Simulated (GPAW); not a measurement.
# BaCo2As2: which magnetic order is lowest

A self-consistent run ends on one state, which hangs on the start. Several orders of BaCo2As2 are started in GPAW and their energies compared.

Main program and level: GPAW 26.7.0; PBE; plane waves with GPAW's PAW setups, scalar-relativistic.

### Step 1. The starting structure

It takes space group I4/mmm (No. 139, tetragonal). Conventional cell: a = 4.002 Å, b = 4.002 Å, c = 12.391 Å, α = 90.00°, β = 90.00°, γ = 90.00°. Ba has 8 As at 3.43 Å and 8 Co at 3.69 Å nearest. Co has 4 As at 2.31 Å and 4 Co at 2.83 Å and 4 Ba at 3.69 Å nearest. Nearest to As lie 4 Co at 2.31 Å and 4 Ba at 3.43 Å. Farther neighbours are not listed.

The cell comes from a database of computed structures and need not be the stable phase.

### Step 2. Order 1, typed as ferro ++

Parallel moments need no larger cell; this start tests for a ferromagnetic state only.

The input, order1.py:

```python
import json
import numpy as np
from ase import Atoms
from ase.parallel import paropen, parprint
from gpaw import GPAW

atoms = Atoms(['Ba', 'Co', 'Co', 'As', 'As'],
    cell=[[-2.00096784, 2.00096784, 6.19560563],
         [2.00096784, -2.00096784, 6.19560563],
         [2.00096784, 2.00096784, -6.19560563]],
    scaled_positions=[[0.0, 0.0, 0.0],
         [0.75, 0.25, 0.5],
         [0.25, 0.75, 0.5],
         [0.65708188, 0.65708188, 0.0],
         [0.34291812, 0.34291812, 0.0]],
    pbc=True,
    magmoms=[0.0, 2.0, 2.0, 0.0, 0.0])
atoms.calc = GPAW(mode={'name': 'pw', 'ecut': 550},
    xc='PBE',
    kpts={'size': (12, 12, 12), 'gamma': True},
    occupations={'name': 'fermi-dirac', 'width': 0.05},
    convergence={'density': 1e-05, 'energy': 1e-05},
    maxiter=200,
    symmetry={'tolerance': 1e-4},
    txt='order1.txt')
e = atoms.get_potential_energy(force_consistent=True)
res = {'free_energy': e, 'energy_sigma0': atoms.get_potential_energy(), 'fermi_energy': atoms.calc.get_fermi_level()}
res['moments'] = atoms.get_magnetic_moments().tolist()
res['total'] = atoms.get_magnetic_moment()
parprint('site moments (muB):', np.round(res['moments'], 3))
parprint(f"total moment: {res['total']:.3f} muB")
parprint(f'free energy: {e:.6f} eV')
atoms.calc.write('order1.gpw')
with paropen('results.json', 'w') as f:
    json.dump(res, f)
```

Command:

```sh
$ OMP_NUM_THREADS=1 mpirun -n 4 gpaw python order1.py > order1.log
```

Numbers of over 12 decimals in the logs are rounded to 6 here.

The log of the run:

```text
UserWarning: The angles between your unit-cell vectors are 145.8, 145.8 and 49.1 degrees.  Results may be wrong!  Please Niggli-reduce your unit-cell so that the angles are closer to 90 degrees:

  from ase.build import niggli_reduce
  niggli_reduce(atoms)

UserWarning: The angles between your unit-cell vectors are 145.8, 145.8 and 49.1 degrees.  Results may be wrong!  Please Niggli-reduce your unit-cell so that the angles are closer to 90 degrees:

  from ase.build import niggli_reduce
  niggli_reduce(atoms)

UserWarning: The angles between your unit-cell vectors are 145.8, 145.8 and 49.1 degrees.  Results may be wrong!  Please Niggli-reduce your unit-cell so that the angles are closer to 90 degrees:

  from ase.build import niggli_reduce
  niggli_reduce(atoms)

UserWarning: The angles between your unit-cell vectors are 145.8, 145.8 and 49.1 degrees.  Results may be wrong!  Please Niggli-reduce your unit-cell so that the angles are closer to 90 degrees:

  from ase.build import niggli_reduce
  niggli_reduce(atoms)

site moments (muB): [0.006 0.538 0.538 0.    0.   ]
total moment: 1.114 muB
free energy: -30.689838 eV

--- order1.txt ---
Input parameters:
  mode=PW(ecut=550),
  convergence={'density': 1e-05, 'energy': 1e-05},
  kpts=MonkhorstPack(size=(12, 12, 12), gamma=True),
  maxiter=200,
  occupations=Occupations(name='fermi-dirac', width=0.05),
  symmetry=Symmetry(tolerance=0.0001),
  xc=XC(name='PBE')

Diagonalizing LCAO Hamiltonian
Converting LCAO to pw mode

       As

       AsCo
            Co

       Ba

Atoms  # Å, Bohr magnetons
|   | symbol |         x |        y |        z |    initial magnetic moments |
|---|--------|-----------|----------|----------|-----------------------------|
| 0 |     Ba |  0.000000 | 0.000000 | 0.000000 | ( 0.0000,  0.0000,  0.0000) |
| 1 |     Co | -0.000000 | 2.000968 | 3.097803 | ( 0.0000,  0.0000,  2.0000) |
| 2 |     Co |  2.000968 | 0.000000 | 3.097803 | ( 0.0000,  0.0000,  2.0000) |
| 3 |     As | -0.000000 | 0.000000 | 8.142040 | ( 0.0000,  0.0000,  0.0000) |
| 4 |     As | -0.000000 | 0.000000 | 4.249171 | ( 0.0000,  0.0000,  0.0000) |

Unit cell  # Å
| periodic |         x |         y |         z |  lengths |     angles |
|----------|-----------|-----------|-----------|----------|------------|
|      yes | -2.000968 |  2.000968 |  6.195606 | 6.811261 | 145.831990 |
|      yes |  2.000968 | -2.000968 |  6.195606 | 6.811261 | 145.831990 |
|      yes |  2.000968 |  2.000968 | -6.195606 | 6.811261 |  49.096381 |

Number of symmetries: 16

BZ-sampling:
  Number of BZ points: 1728
  Number of IBZ points: 163

  Monkhorst-Pack size: [12, 12, 12]
  Monkhorst-Pack shift: [0.041667, 0.041667, 0.041667]

K-points  # in reciprocal-cell coordinates
|     |                                coordinates |     weight |
|-----|--------------------------------------------|------------|
|   0 | ( -0.00000000,  -0.00000000,  -0.00000000) | 0.00057870 |
|   1 | (  0.08333333,  -0.08333333,  -0.00000000) | 0.00231481 |
|   2 | (  0.08333333,  -0.08333333,   0.08333333) | 0.00231481 |
|   3 | (  0.08333333,  -0.00000000,  -0.00000000) | 0.00462963 |
|   4 | (  0.08333333,   0.08333333,  -0.08333333) | 0.00115741 |
|   5 | (  0.16666667,  -0.16666667,  -0.00000000) | 0.00231481 |
|   6 | (  0.16666667,  -0.16666667,   0.08333333) | 0.00462963 |
|   7 | (  0.16666667,  -0.16666667,   0.16666667) | 0.00231481 |
|   8 | (  0.16666667,  -0.08333333,  -0.00000000) | 0.00925926 |
|   9 | (  0.16666667,  -0.08333333,   0.08333333) | 0.00462963 |
| ... |                                            |            |
| 162 | (  0.50000000,   0.50000000,   0.50000000) | 0.00057870 |

Plane wave coefficients: 2936
Cutoff: 550.0 eV

Spin-components: 2 (collinear spins)
Bands:           30
Projectors:      28
Spin-degeneracy: 1
Datatype:        complex128

Parallelization:
  kpt:    4
  domain: 1
  band:   1

Density:
  Valence electrons: 38.0
  Components: 2
  Grid points: [40 40 40]
  Charge: 0.0  # |e|

Potential:
  Grid points: [40 40 40]

species:
  Ba:
    name:    Barium
    Z:       56.0
    valence: 10
    core:    46
    charge:  0.0  # [|e|]
    compensation charges:
      type: gauss
      rc: 0.37  # [Å]
      lmax: 2
    cutoffs:
      filter: 2.06  # [Å]
      core: 2.33  # [Å]
    projectors
    | kind |    occ | energy [eV] | rcut [Å] |
    |------|--------|-------------|----------|
    |   5s |  2.000 |     -33.644 |    1.164 |
    |   6s |  2.000 |      -3.229 |    1.164 |
    |   5p |  6.000 |     -18.744 |    1.164 |
    |    p |        |       0.000 |    1.164 |
    |    d |        |       0.000 |    1.164 |
    |    d |        |      27.211 |    1.164 |

    Using partial waves for Ba as LCAO basis

  Co:
    name:    Cobalt
    Z:       27.0
    valence: 9
    core:    18
    charge:  0.0  # [|e|]
    compensation charges:
      type: gauss
      rc: 0.32  # [Å]
      lmax: 2
    cutoffs:
      filter: 1.87  # [Å]
      core: 2.55  # [Å]
    projectors
    | kind |    occ | energy [eV] | rcut [Å] |
    |------|--------|-------------|----------|
    |   4s |  2.000 |      -5.469 |    1.005 |
    |   4p |  0.000 |      -1.277 |    1.058 |
    |   3d |  7.000 |      -8.205 |    1.005 |
    |    s |        |      21.742 |    1.005 |
    |    p |        |      25.934 |    1.058 |
    |    d |        |      19.007 |    1.005 |

    Using partial waves for Co as LCAO basis

  As:
    name:    Arsenic
    Z:       33.0
    valence: 5
    core:    28
    charge:  0.0  # [|e|]
    compensation charges:
      type: gauss
      rc: 0.33  # [Å]
      lmax: 2
    cutoffs:
      filter: 1.87  # [Å]
      core: 2.96  # [Å]
    projectors
    | kind |    occ | energy [eV] | rcut [Å] |
    |------|--------|-------------|----------|
    |   4s |  2.000 |     -14.487 |    1.058 |
    |   4p |  3.000 |      -5.196 |    1.058 |
    |    s |        |      12.725 |    1.058 |
    |    p |        |      22.016 |    1.058 |
    |    d |        |       0.000 |    1.058 |

    Using partial waves for As as LCAO basis

Reference energy: -420089.209523  # eV

eigensolver:
  PPCG
  Converge bands: occupied
  niter=2

density mixing:
  MSR1-Mixer
  Pratt-step length: 0.05
  Maximum mixing coefficient: 0.75
  Old densities: 10
  SVD Regularization: 0.005
  Good broyden scale: 1.0
  Trust region scale: 1.0
  Backstep threshold: 4.0
  History deletion threshold: 6.0
  Fourier metric: weight=20.0, sigma=0.015

occupation numbers:
  Fermi-Dirac:
    width: 0.0500  # eV

poisson solver:
  ecut: 4400.0  # eV

xc functional:
  name: PBE with 2 nearest neighbor stencil

convergence criteria:
- Maximum integral of absolute [dens]ity change: 1e-05 electrons / valence electron
- Maximum [total energy] change in last 3 cyles: 1e-05 eV / valence electron
- Maximum integral of absolute [eigenst]ate change: 4e-08 eV^2 / valence electron
maximum number of iterations: 200

SCF iterations
|iter     |      energy | eigst |  dens |  magmom |
|---------|-------------|-------|-------|---------|
|iter:   1|       0s |  -31.664148 | +0.37 |       |  +4.0152|
|iter:   2|      29s |  -30.706374 | -1.32 | -0.80 |  +3.8941|
|iter:   3|      57s |  -30.335581 | -1.69 | -0.94 |  +3.4708|
|iter:   4|      86s |  -30.512070 | -2.23 | -1.15 |  +2.6801|
|iter:   5|     115s |  -30.631984 | -2.16 | -1.34 |  +1.8415|
|iter:   6|     145s |  -30.673748 | -2.52 | -1.72 |  +1.1092|
|iter:   7|     174s |  -30.675714 | -3.61 | -1.95 |  +1.1747|
|iter:   8|     202s |  -30.676162 | -3.58 | -2.18 |  +1.0813|
|iter:   9|     232s |  -30.676305 | -4.72 | -2.68 |  +1.1016|
|iter:  10|     261s |  -30.676337c| -6.00 | -3.24 |  +1.1142|
|iter:  11|     291s |  -30.676331c| -6.63 | -3.80 |  +1.1141|
|iter:  12|     320s |  -30.676326c| -7.28 | -4.22 |  +1.1143|
|iter:  13|     334s |  -30.676325c| -7.74c| -4.76 |  +1.1142|
|iter:  14|     347s |  -30.676325c| -8.31c| -5.38c|  +1.1141|

Converged in 14 steps
Energy contributions relative to reference atoms: (reference = -420089.209523)

Energy contributions:
  Kinetic:          56.444054
  Coulomb:         -46.772983
  Zero:             -0.089718
  External:          0.000000
  Xc:              -40.244166
  Entropy:          -0.027025
  Spinorbit:         0.000000
  ----------------------------
  Free energy:     -30.689838
  Extrapolated:    -30.676325

dipole moment: (-25.320211, -25.320211, 3.467676)  # |e|*Ang

Total magnetic moment: (0.000000, 0.000000, 1.114132)

Local magnetic moments
|        x |        y |        z |
|----------|----------|----------|
| 0.000000 | 0.000000 | 0.005546 |  # Ba   0
| 0.000000 | 0.000000 | 0.537548 |  # Co   1
| 0.000000 | 0.000000 | 0.537548 |  # Co   2
| 0.000000 | 0.000000 | 0.000119 |  # As   3
| 0.000000 | 0.000000 | 0.000119 |  # As   4

Fermi level: 8.915
Eigenvalues  # (at kpt = [-0.000, -0.000, -0.000])
| band index |      eig [eV] | occ [0-1] |      eig [eV] | occ [0-1] |
|------------|---------------|-----------|---------------|-----------|
|          0 |       -19.241 |     1.000 |       -19.233 |     1.000 |
|        ... |               |           |               |           |
|         11 |         5.644 |     1.000 |         5.714 |     1.000 |
|         12 |         5.727 |     1.000 |         6.539 |     1.000 |
|         13 |         7.424 |     1.000 |         7.912 |     1.000 |
|         14 |         7.563 |     1.000 |         7.964 |     1.000 |
|         15 |         7.760 |     1.000 |         8.087 |     1.000 |
|         16 |         8.035 |     1.000 |         8.394 |     1.000 |
|         17 |         8.053 |     1.000 |         8.394 |     1.000 |
|         18 |         8.053 |     1.000 |         9.093 |     0.028 |
|         19 |         9.146 |     0.010 |         9.205 |     0.003 |
|         20 |        11.108 |     0.000 |        11.318 |     0.000 |
|         21 |        11.108 |     0.000 |        11.318 |     0.000 |
|         22 |        11.743 |     0.000 |        11.866 |     0.000 |
|         23 |        11.841 |     0.000 |        11.873 |     0.000 |
|         24 |        12.574 |     0.000 |        12.757 |     0.000 |
|         25 |        12.680 |     0.000 |        12.771 |     0.000 |
|        ... |               |           |               |           |
|         29 |        16.600 |     0.000 |        16.649 |     0.000 |

No gap
No difference between direct/indirect transitions
```

Wall time 6.5 min (4 MPI ranks of Arm Neoverse V1, shared host); peak memory 1.7 GiB.

The program warns that the cell vectors are strongly skewed. A reduced cell would be the safer input.

Spin moment in the augmentation sphere by atom:

```csv
atom,spin moment in the augmentation sphere (μB)
Ba1,0.006
Co2,0.538
Co3,0.538
As4,0.000
As5,0.000
```

Read from the output:

* magnetization: 1.114 μB
* final state: ferromagnetic

After 14 cycles the largest moment stands at 0.538 μB.

(Part 1 of 2 ends here.)

[Logs and program files are shortened in this print: banners, set-up blocks, solver, clock and traceback lines can be left out without a mark of their own.]

[Logs are printed without paths, hosts, clocks, repeated set-up lines and the standing remarks that a program may print on its own settings, such as how far it seeks lower states.]

[Hosts, paths, dates, database ids (printed as entryN), source tags and the programs' standing remarks are cut or masked in the printed files.]

[Where a cell is said to come from a database of computed structures, the database is the Materials Project.]
